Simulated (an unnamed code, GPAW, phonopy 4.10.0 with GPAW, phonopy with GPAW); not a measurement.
# Li2O (Fm-3m): converging finite-displacement phonons, part 2 of 2

Wanted: convergence of finite-displacement phonons of Li2O (Fm-3m).

unnamed code; DFT PBE, scalar-relativistic, plane waves, PAW (first level; the others are named where they enter).

So far, highest optical zone-centre mode (no LO-TO term) (cm⁻¹): step 5 (reference phonons by linear response) 519.

## Step 6: Displaced cells, basis dzp

At the zone centre all cells move alike, so single atoms of the unit cell are moved, by 0.02 Å along the few directions that symmetry leaves unlike. Atomic orbitals (dzp) on a grid make a smaller and less complete basis than plane waves.

This step: DFT PBE, scalar-relativistic, numerical atomic orbitals (dzp), GPAW PAW setups (GPAW 26.7.0).

The input, forces.py:

```python
import os
import numpy as np
from ase.io import read, write
from gpaw import GPAW, FermiDirac
from glob import glob
from ase.parallel import parprint, world

def calculator(label):
    return GPAW(mode='lcao', basis='dzp', h=0.14, xc='PBE', kpts={'size': (8, 8, 8), 'gamma': True},
                occupations=FermiDirac(0.01), convergence={'density': 1e-7}, maxiter=200, txt=label + '.txt')

forces = []
for name in sorted(glob('POSCAR-*')):
    atoms = read(name, format='vasp')
    atoms.calc = calculator(name.replace('POSCAR', 'disp'))
    forces.append(atoms.get_forces())
    parprint(name, 'energy', round(atoms.get_potential_energy(), 6), 'eV  largest force', round(float(abs(forces[-1]).max()), 5), 'eV/A', flush=True)
if world.rank == 0:
    np.save('forces.npy', np.array(forces))
```

The input, POSCAR:

```
Li O 
 1.0000000000000000
    -2.3130253921000001    0.0000000000000000    2.3130253921000001
     0.0000000000000000    2.3130253921000001    2.3130253921000001
    -2.3130253921000001    2.3130253921000001    0.0000000000000000
 Li  O  
   2   1
Direct
  0.7500000000000000  0.7500000000000000  0.7500000000000000
  0.2500000000000000  0.2500000000000000  0.2500000000000000
 -0.0000000000000000  0.0000000000000000 -0.0000000000000000
```

The input, displace.py:

```python
import phonopy
from phonopy.interface.calculator import read_crystal_structure, write_supercells_with_displacements

cell, info = read_crystal_structure('POSCAR', interface_mode='vasp')
ph = phonopy.Phonopy(cell, supercell_matrix=[1, 1, 1], primitive_matrix='P')
ph.generate_displacements(distance=0.02)
write_supercells_with_displacements('vasp', ph.supercell, ph.supercells_with_displacements)
ph.save('phonopy_disp.yaml')
print(len(ph.supercells_with_displacements), 'displaced supercells of', len(ph.supercell), 'atoms')
```

Run with:

```bash
> python displace.py
> mpirun -n 2 gpaw python forces.py
```

Output:

```text

```

The run was cut off at its time limit.

The time allotted to this level ran out, so this level gives no phonons.

## Step 7: Displaced cells, basis sz(dzp)

Each added shell lets the density follow the moving atom better, at a higher cost. Atomic orbitals (sz(dzp)) on a grid make a smaller and less complete basis than plane waves.

This step: DFT PBE, scalar-relativistic, numerical atomic orbitals (sz(dzp)), GPAW PAW setups (GPAW 26.7.0).

Edit forces.py of step 6 so:

```diff
@@ -8,3 +8,3 @@
 def calculator(label):
-    return GPAW(mode='lcao', basis='dzp', h=0.14, xc='PBE', kpts={'size': (8, 8, 8), 'gamma': True},
+    return GPAW(mode='lcao', basis='sz(dzp)', h=0.14, xc='PBE', kpts={'size': (8, 8, 8), 'gamma': True},
                 occupations=FermiDirac(0.01), convergence={'density': 1e-7}, maxiter=200, txt=label + '.txt')
```

POSCAR is that of step 6.

displace.py is that of step 6.

Output:

```text
POSCAR-001 energy -9.80575 eV  largest force 0.09663 eV/A
POSCAR-002 energy -9.80837 eV  largest force 0.06388 eV/A
```

The largest force components lie between 0.064 and 0.097 eV/Å. The forces don't sum to zero: up to 0.020 eV/Å is left over, a ripple of the grid that the frequencies inherit.

## Step 8: Force constants by phonopy, basis sz(dzp)

Forces over shifts give the constants, symmetry fills in the rest, and the drift of the forces is removed so that the acoustic modes vanish at Γ.

The input, phonons.py:

```python
import numpy as np
import phonopy

ph = phonopy.load('phonopy_disp.yaml', produce_fc=False, is_nac=False)
f = np.load('forces.npy')
ph.forces = f - f.mean(axis=1, keepdims=True)
ph.produce_force_constants()
ph.symmetrize_force_constants()
ph.run_qpoints([[0, 0, 0]])
print('THz', np.round(ph.qpoints.frequencies[0], 3))
ph.set_irreps([0, 0, 0], degeneracy_tolerance=0.05)
ph.show_irreps()
```

Run with:

```bash
> python phonons.py
```

Output:

```text
THz [ 0.     0.     0.    13.186 13.186 13.186 19.405 19.405 19.405]

-------------------------------
  Irreducible representations
-------------------------------
q-point: [0. 0. 0.]
Point group: m-3m
Point group at q-point: m-3m

Original rotation matrices:

     1         2         3         4         5         6
 --------  --------  --------  --------  --------  --------
  1  0  0  -1  0  0   1  1  1  -1 -1 -1   0  1  0   0 -1  0
  0  1  0   0 -1  0   0  0 -1   0  0  1   1  0  0  -1  0  0
  0  0  1   0  0 -1  -1  0  0   1  0  0  -1 -1 -1   1  1  1

     7         8         9        10        11        12
 --------  --------  --------  --------  --------  --------
  0  0 -1   0  0  1   0  0  1   0  0 -1  -1  0  0   1  0  0
  1  1  1  -1 -1 -1  -1 -1 -1   1  1  1   0 -1  0   0  1  0
  0 -1  0   0  1  0   1  0  0  -1  0  0   1  1  1  -1 -1 -1

    13        14        15        16        17        18
 --------  --------  --------  --------  --------  --------
 -1 -1 -1   1  1  1   0 -1  0   0  1  0   0  0  1   0  0 -1
  0  0  1   0  0 -1  -1  0  0   1  0  0   0  1  0   0 -1  0
  0  1  0   0 -1  0   0  0 -1   0  0  1  -1 -1 -1   1  1  1

    19        20        21        22        23        24
 --------  --------  --------  --------  --------  --------
 -1  0  0   1  0  0  -1 -1 -1   1  1  1   0 -1  0   0  1  0
  0  0 -1   0  0  1   1  0  0  -1  0  0   1  1  1  -1 -1 -1
  0 -1  0   0  1  0   0  0  1   0  0 -1  -1  0  0   1  0  0

    25        26        27        28        29        30
 --------  --------  --------  --------  --------  --------
  1  0  0  -1  0  0   1  1  1  -1 -1 -1   0  1  0   0 -1  0
 -1 -1 -1   1  1  1   0 -1  0   0  1  0   0  0  1   0  0 -1
  0  1  0   0 -1  0   0  0 -1   0  0  1   1  0  0  -1  0  0

    31        32        33        34        35        36
 --------  --------  --------  --------  --------  --------
  0  0 -1   0  0  1  -1 -1 -1   1  1  1   0 -1  0   0  1  0
[...]
37        38        39        40        41        42
 --------  --------  --------  --------  --------  --------
[...]
43        44        45        46        47        48
 --------  --------  --------  --------  --------  --------
[...]
Transformation matrix:

-0.500  0.000 -0.500
 0.000  0.500  0.500
 0.500  0.500  0.000

Rotation matrices after transformation matrix:

     E         i        C4        S4       C4^2       sgh
 --------  --------  --------  --------  --------  --------
[...]
C4        S4       C4^2       sgh       C2        sgd
 --------  --------  --------  --------  --------  --------
[...]
C4^2       sgh       C2        sgd       C3        S6
 --------  --------  --------  --------  --------  --------
[...]
C2        sgd       C3        S6        C4        S4
 --------  --------  --------  --------  --------  --------
[...]
C3        S6        C2        sgd       C3        S6
 --------  --------  --------  --------  --------  --------
[...]
C4        S4        C3        S6        C4        S4
 --------  --------  --------  --------  --------  --------
[...]
0  1  0   0 -1  0   0  0  1   0  0 -1   0  0  1   0  0 -1
  1  0  0  -1  0  0   1  0  0  -1  0  0   0 -1  0   0  1  0

    C3        S6        C2        sgd       C3        S6
 --------  --------  --------  --------  --------  --------
  0 -1  0   0  1  0  -1  0  0   1  0  0   0 -1  0   0  1  0
  0  0  1   0  0 -1   0  0  1   0  0 -1   0  0 -1   0  0  1
 -1  0  0   1  0  0   0  1  0   0 -1  0   1  0  0  -1  0  0

    C2        sgd       C3        S6        C4        S4
 --------  --------  --------  --------  --------  --------
 -1  0  0   1  0  0   0  1  0   0 -1  0   1  0  0  -1  0  0
  0  0 -1   0  0  1   0  0 -1   0  0  1   0  0 -1   0  0  1
  0 -1  0   0  1  0  -1  0  0   1  0  0   0  1  0   0 -1  0

Character table:

  1 (   0.000): T1u
    ( 3,   0.0) ( 3, 180.0) ( 1,   0.0) ( 1, 180.0) ( 1, 180.0) ( 1,   0.0)
    ( 1,   0.0) ( 1, 180.0) ( 1, 180.0) ( 1,   0.0) ( 1, 180.0) ( 1,   0.0)
    ( 1, 180.0) ( 1,   0.0) ( 1, 180.0) ( 1,   0.0) ( 0,   0.0) ( 0,   0.0)
    ( 1, 180.0) ( 1,   0.0) ( 0,   0.0) ( 0,   0.0) ( 1,   0.0) ( 1, 180.0)
    ( 0,   0.0) ( 0,   0.0) ( 1, 180.0) ( 1,   0.0) ( 0,   0.0) ( 0,   0.0)
    ( 1,   0.0) ( 1, 180.0) ( 0,   0.0) ( 0,   0.0) ( 1,   0.0) ( 1, 180.0)
    ( 0,   0.0) ( 0,   0.0) ( 1, 180.0) ( 1,   0.0) ( 0,   0.0) ( 0,   0.0)
    ( 1, 180.0) ( 1,   0.0) ( 0,   0.0) ( 0,   0.0) ( 1,   0.0) ( 1, 180.0)

  4 (  13.186): T1u
    ( 3,   0.0) ( 3, 180.0) ( 1,   0.0) ( 1, 180.0) ( 1, 180.0) ( 1,   0.0)
    ( 1,   0.0) ( 1, 180.0) ( 1, 180.0) ( 1,   0.0) ( 1, 180.0) ( 1,   0.0)
    ( 1, 180.0) ( 1,   0.0) ( 1, 180.0) ( 1,   0.0) ( 0,   0.0) ( 0,   0.0)
    ( 1, 180.0) ( 1,   0.0) ( 0,   0.0) ( 0,   0.0) ( 1,   0.0) ( 1, 180.0)
    ( 0,   0.0) ( 0,   0.0) ( 1, 180.0) ( 1,   0.0) ( 0,   0.0) ( 0,   0.0)
    ( 1,   0.0) ( 1, 180.0) ( 0,   0.0) ( 0,   0.0) ( 1,   0.0) ( 1, 180.0)
    ( 0,   0.0) ( 0,   0.0) ( 1, 180.0) ( 1,   0.0) ( 0,   0.0) ( 0,   0.0)
    ( 1, 180.0) ( 1,   0.0) ( 0,   0.0) ( 0,   0.0) ( 1,   0.0) ( 1, 180.0)

  7 (  19.405): T2g
    ( 3,   0.0) ( 3,   0.0) ( 1, 180.0) ( 1, 180.0) ( 1, 180.0) ( 1, 180.0)
    ( 1, 180.0) ( 1, 180.0) ( 1, 180.0) ( 1, 180.0) ( 1,   0.0) ( 1,   0.0)
    ( 1, 180.0) ( 1, 180.0) ( 1,   0.0) ( 1,   0.0) ( 0,   0.0) ( 0,   0.0)
    ( 1,   0.0) ( 1,   0.0) ( 0,   0.0) ( 0,   0.0) ( 1, 180.0) ( 1, 180.0)
    ( 0,   0.0) ( 0,   0.0) ( 1,   0.0) ( 1,   0.0) ( 0,   0.0) ( 0,   0.0)
    ( 1, 180.0) ( 1, 180.0) ( 0,   0.0) ( 0,   0.0) ( 1, 180.0) ( 1, 180.0)
    ( 0,   0.0) ( 0,   0.0) ( 1,   0.0) ( 1,   0.0) ( 0,   0.0) ( 0,   0.0)
    ( 1,   0.0) ( 1,   0.0) ( 0,   0.0) ( 0,   0.0) ( 1, 180.0) ( 1, 180.0)
```

Worked out from the results:

```yaml
highest_optical_zone_centre_mode_no_lo_to_term: 647.3 cm⁻¹
lowest_optical_zone_centre_mode: 439.9 cm⁻¹
```

No LO-TO term; unit eigenvectors of the mass-weighted matrix. Modes at Γ, with each element's share of the kinetic energy:

| mode | frequency (cm⁻¹) | symmetry | Li % | O % |
| --- | --- | --- | --- | --- |
| 1 | 0.0 | T1u | 46 | 54 |
| 2 | 0.0 | T1u | 46 | 54 |
| 3 | 0.0 | T1u | 46 | 54 |
| 4 | 439.9 | T1u | 54 | 46 |
| 5 | 439.9 | T1u | 54 | 46 |
| 6 | 439.9 | T1u | 54 | 46 |
| 7 | 647.3 | T2g | 100 | 0 |
| 8 | 647.3 | T2g | 100 | 0 |
| 9 | 647.3 | T2g | 100 | 0 |

Displacements in mode 5 (439.9 cm⁻¹), the largest set to 1:
```
Li1 -0.12 -0.41 -1.00
Li2 -0.12 -0.41 -1.00
O3   0.10  0.36  0.87
```

Displacements in mode 7 (647.3 cm⁻¹), the largest set to 1:
```
Li1  0.00 -0.01  1.00
Li2  0.00  0.01 -1.00
O3   0.00  0.00  0.00
```

The highest optical mode goes from 519 cm⁻¹ in the first run to 647 cm⁻¹ in the same cell.

## Step 9: Side by side: unnamed-code PBE and GPAW PBE sz(dzp)

Both runs label their modes, so like is set beside like.

Numbers from this step:

```
root-mean-square difference : 91.3 cm⁻¹
largest difference          : 127.9 cm⁻¹
```

Optical modes, paired by symmetry label. Frequencies side by side, by row:

| q (reciprocal lattice) | mode | unnamed-code PBE (cm⁻¹) | GPAW PBE sz(dzp) (cm⁻¹) |
| --- | --- | --- | --- |
| 0 0 0 | 4 | 422.2 | 439.9 |
| 0 0 0 | 5 | 422.2 | 439.9 |
| 0 0 0 | 6 | 422.2 | 439.9 |
| 0 0 0 | 7 | 519.4 | 647.3 |
| 0 0 0 | 8 | 519.4 | 647.3 |
| 0 0 0 | 9 | 519.4 | 647.3 |

The largest difference on the solved modes is 127.9 cm⁻¹, 25 % of the first level's highest frequency, on a mode that goes from 519 to 647 cm⁻¹.

## Step 10: Displaced cells, basis szp(dzp)

Atomic orbitals (szp(dzp)) on a grid make a smaller and less complete basis than plane waves.

This step: DFT PBE, scalar-relativistic, numerical atomic orbitals (szp(dzp)), GPAW PAW setups (GPAW 26.7.0).

Edit forces.py of step 7 so:

```diff
@@ -8,3 +8,3 @@
 def calculator(label):
-    return GPAW(mode='lcao', basis='sz(dzp)', h=0.14, xc='PBE', kpts={'size': (8, 8, 8), 'gamma': True},
+    return GPAW(mode='lcao', basis='szp(dzp)', h=0.14, xc='PBE', kpts={'size': (8, 8, 8), 'gamma': True},
                 occupations=FermiDirac(0.01), convergence={'density': 1e-7}, maxiter=200, txt=label + '.txt')
```

POSCAR is that of step 7.

displace.py is that of step 7.

Run with:

```bash
> python displace.py
> mpirun -n 2 gpaw python forces.py
```

Output:

```text
POSCAR-001 energy -13.634653 eV  largest force 0.08261 eV/A
```

The run was cut off at its time limit.

The time allotted to this level ran out, so this level gives no phonons.

## Step 11: Forces on displaced atoms, basis dz(dzp)

Atomic orbitals (dz(dzp)) on a grid make a smaller and less complete basis than plane waves.

This step: DFT PBE, scalar-relativistic, numerical atomic orbitals (dz(dzp)), GPAW PAW setups (GPAW 26.7.0).

Edit forces.py of step 10 so:

```diff
@@ -8,3 +8,3 @@
 def calculator(label):
-    return GPAW(mode='lcao', basis='szp(dzp)', h=0.14, xc='PBE', kpts={'size': (8, 8, 8), 'gamma': True},
+    return GPAW(mode='lcao', basis='dz(dzp)', h=0.14, xc='PBE', kpts={'size': (8, 8, 8), 'gamma': True},
                 occupations=FermiDirac(0.01), convergence={'density': 1e-7}, maxiter=200, txt=label + '.txt')
```

POSCAR is that of step 10.

displace.py is that of step 10.

Output:

```text
POSCAR-001 energy -13.238934 eV  largest force 0.08945 eV/A
POSCAR-002 energy -13.240176 eV  largest force 0.07149 eV/A
```

The largest force components lie between 0.071 and 0.089 eV/Å. The forces don't sum to zero: up to 0.018 eV/Å is left over, a ripple of the grid that the frequencies inherit.

## Step 12: From forces to phonons, basis dz(dzp)

phonons.py is that of step 8.

Run with:

```bash
> python phonons.py
```

Output:

```text
THz [ 0.     0.     0.    13.772 13.772 13.772 18.262 18.262 18.262]

-------------------------------
  Irreducible representations
-------------------------------
q-point: [0. 0. 0.]
Point group: m-3m
Point group at q-point: m-3m

Original rotation matrices:

     1         2         3         4         5         6
 --------  --------  --------  --------  --------  --------
  1  0  0  -1  0  0   1  1  1  -1 -1 -1   0  1  0   0 -1  0
  0  1  0   0 -1  0   0  0 -1   0  0  1   1  0  0  -1  0  0
  0  0  1   0  0 -1  -1  0  0   1  0  0  -1 -1 -1   1  1  1

     7         8         9        10        11        12
 --------  --------  --------  --------  --------  --------
[...]
13        14        15        16        17        18
 --------  --------  --------  --------  --------  --------
[...]
37        38        39        40        41        42
[...]
43        44        45        46        47        48
[...]
Transformation matrix:

-0.500  0.000 -0.500
 0.000  0.500  0.500
 0.500  0.500  0.000

[...]
C4        S4       C4^2       sgh       C2        sgd
[...]
C4^2       sgh       C2        sgd       C3        S6
[...]
C2        sgd       C3        S6        C4        S4
[...]
C3        S6        C2        sgd       C3        S6
[...]
C4        S4        C3        S6        C4        S4
[...]
C3        S6        C2        sgd       C3        S6
 --------  --------  --------  --------  --------  --------
[...]
C2        sgd       C3        S6        C4        S4
 --------  --------  --------  --------  --------  --------
[...]
0  0 -1   0  0  1   0  0 -1   0  0  1   0  0 -1   0  0  1
  0 -1  0   0  1  0  -1  0  0   1  0  0   0  1  0   0 -1  0

Character table:

  1 (  -0.000): T1u
    ( 3,   0.0) ( 3, 180.0) ( 1,   0.0) ( 1, 180.0) ( 1, 180.0) ( 1,   0.0)
    ( 1,   0.0) ( 1, 180.0) ( 1, 180.0) ( 1,   0.0) ( 1, 180.0) ( 1,   0.0)
    ( 1, 180.0) ( 1,   0.0) ( 1, 180.0) ( 1,   0.0) ( 0,   0.0) ( 0,   0.0)
[...]
4 (  13.772): T1u
[...]
7 (  18.262): T2g
[...]
( 0,   0.0) ( 0,   0.0) ( 1,   0.0) ( 1,   0.0) ( 0,   0.0) ( 0,   0.0)
    ( 1,   0.0) ( 1,   0.0) ( 0,   0.0) ( 0,   0.0) ( 1, 180.0) ( 1, 180.0)
```

The highest optical mode goes from 519 cm⁻¹ in the first run to 609 cm⁻¹ in the same cell.

## Step 13: Side by side: unnamed-code PBE and GPAW PBE dz(dzp)

Numbers from this step:

```yaml
root_mean_square_difference: 68.67 cm⁻¹
largest_difference: 89.7 cm⁻¹
```

Optical modes, paired by symmetry label. Frequencies side by side, by row:

| q (reciprocal lattice) | mode | unnamed-code PBE (cm⁻¹) | GPAW PBE dz(dzp) (cm⁻¹) |
| --- | --- | --- | --- |
| 0 0 0 | 4 | 422.2 | 459.4 |
| 0 0 0 | 5 | 422.2 | 459.4 |
| 0 0 0 | 6 | 422.2 | 459.4 |
| 0 0 0 | 7 | 519.4 | 609.1 |
| 0 0 0 | 8 | 519.4 | 609.1 |
| 0 0 0 | 9 | 519.4 | 609.1 |

The largest difference on the solved modes is 89.7 cm⁻¹, 17 % of the first level's highest frequency, on a mode that goes from 519 to 609 cm⁻¹.

## Step 14: All levels side by side

Results are set side by side.

Optical modes at the zone centre, no LO-TO term; the CPU times of displaced-cell rows hold their relaxation where they had one. Levels:

| level | volume (Å³/atom) | highest (cm⁻¹) | median (cm⁻¹) | lowest optical (cm⁻¹) | imaginary modes | CPU time (s) |
| --- | --- | --- | --- | --- | --- | --- |
| unnamed-code PBE | 8.25 | 519.4 | 470.8 | 422.2 | 0 | 16.7 |
| GPAW PBE sz(dzp) | 8.25 | 647.3 | 543.6 | 439.9 | 0 | – |
| GPAW PBE dz(dzp) | 8.25 | 609.1 | 534.3 | 459.4 | 0 | – |

The highest mode spans 519.4 to 647.3 cm⁻¹ over the rows.

## Step 15: Results

- space group after relaxation: Fm-3m
- volume per atom: 8.25 Å³
- gap on the k-mesh: 4.98 eV
- highest and lowest optical mode, unnamed-code PBE: 519 and 422 cm⁻¹
- highest and lowest optical mode, GPAW PBE sz(dzp): 647 and 440 cm⁻¹
- highest and lowest optical mode, GPAW PBE dz(dzp): 609 and 459 cm⁻¹
- highest optical zone-centre mode (no LO-TO term) (first level): 519.4 cm⁻¹

No other member holds the modes within 5 cm⁻¹ of GPAW PBE sz(dzp); the nearest moves one by 38.2 cm⁻¹, so the series doesn't show convergence. Against the linear-response reference GPAW PBE sz(dzp) misses by 18 % of its highest frequency (root mean square), an offset that the series doesn't resolve (program, basis, potentials). With unnamed-code PBE the optical modes of Li2O at the zone centre run from 422 to 519 cm⁻¹, so it is stable at Γ. Without the LO-TO term the highest polar mode is the transverse one. No row of the table has an imaginary mode at the zone centre; other wavevectors were not solved. All members share one cell. These are harmonic frequencies at zero temperature: anharmonic shifts and linewidths and thermal expansion are left out.

Comparison with the measured values:

| quantity | measured | PBE |
| --- | --- | --- |
| Raman mode, T2g (cm⁻¹) | 520 | 519 (-0.1 %) |

Measured values from arxiv:2306.08735 (2023).

How well it matches: The Raman mode is off by -0.1 %: good agreement. The grades are ours: good and fair within 3 and 7 % for the Raman mode. Zero-point motion and thermal expansion are not in the computed Raman mode.

[Host names and launcher messages were left out of these logs when they were recorded.]

[Logs are printed without paths, hosts, clocks, repeated set-up lines and the standing remarks that a program may print on its own settings, such as how far it seeks lower states.]

[Hosts, paths, dates, database ids (printed as entryN), source tags and the programs' standing remarks are cut or masked in the printed files.]
